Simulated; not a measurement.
System: FeAs, space group P2_1/m.

```xyz
8
Lattice="5.5794 0.0000 0.0000 0.0000 3.3940 0.0000 -0.0068 0.0000 6.0236" Properties=species:S:1:pos:R:3 pbc="T T T"
Fe    2.7360    0.8485    4.8904
Fe    2.8366    2.5455    1.1332
Fe    5.5320    0.8485    4.1451
Fe    0.0407    2.5455    1.8785
As    1.7061    0.8485    2.5281
As    3.8666    2.5455    3.4956
As    4.4982    0.8485    0.4804
As    1.0744    2.5455    5.5432
```

Computed with an electronic-structure code: PBEsol; plane-wave spin-polarised DFT, collinear, default PAW files, self-consistent single point. Settings: cutoff 420 eV, 6×10×6 k-mesh, Fermi-Dirac occupations, smearing width 0.15 eV, initial order ferro ++++, supercell matrix ([1, 0, 0], [0, 1, 0], [0, 0, 1]), start orbitals atoms, PAW set soft 2, starting moments 2.8 2.8 2.8 2.8 0 0 0 0 μB. The run is spin-polarised. Functional: PBEsol. The cell is a computed entry of a database, at its computed volume; whether it is the phase that this substance takes at low temperature was not checked, so the results belong to this structure alone.

In doubt: warnings of the run leave room for a lower electronic state, so energies may not be the lowest and differences between runs may mislead.

**Question.** Predict the site moment.

The site moments add up to 4.04 μB, near the cell's 3.93 μB; the space between the atoms is polarised against them. Symmetry leaves 4 kinds of site among the 8 atoms, and equivalent atoms carry values of equal size. Of the site moment by atom, the largest in size is 1.06 μB, on Fe1.

Site moment by atom:

```tsv
atom	site moment (μB)
Fe1	1.06
Fe2	1.06
Fe3	1.06
Fe4	1.06
As5	-0.05
As6	-0.05
As7	-0.05
As8	-0.05
```

The run (SCF, PBEsol, spin-polarised, FeAs, 8 atoms, k-mesh 6×10×6, cutoff 420 eV) took 48 s on 4 threads of Intel Xeon Platinum 8375C at 2.90GHz (Ice Lake), shared host.

[Logs and program files are shortened in this print: banners, set-up blocks, solver, clock and traceback lines can be left out without a mark of their own.]

[Logs are printed without paths, hosts, clocks, repeated set-up lines and the standing remarks that a program may print on its own settings, such as how far it seeks lower states.]

[Hosts, paths, dates, database ids (printed as entryN), source tags and the programs' standing remarks are cut or masked in the printed files.]

[Where a cell is said to come from a database of computed structures, the database is the Materials Project.]
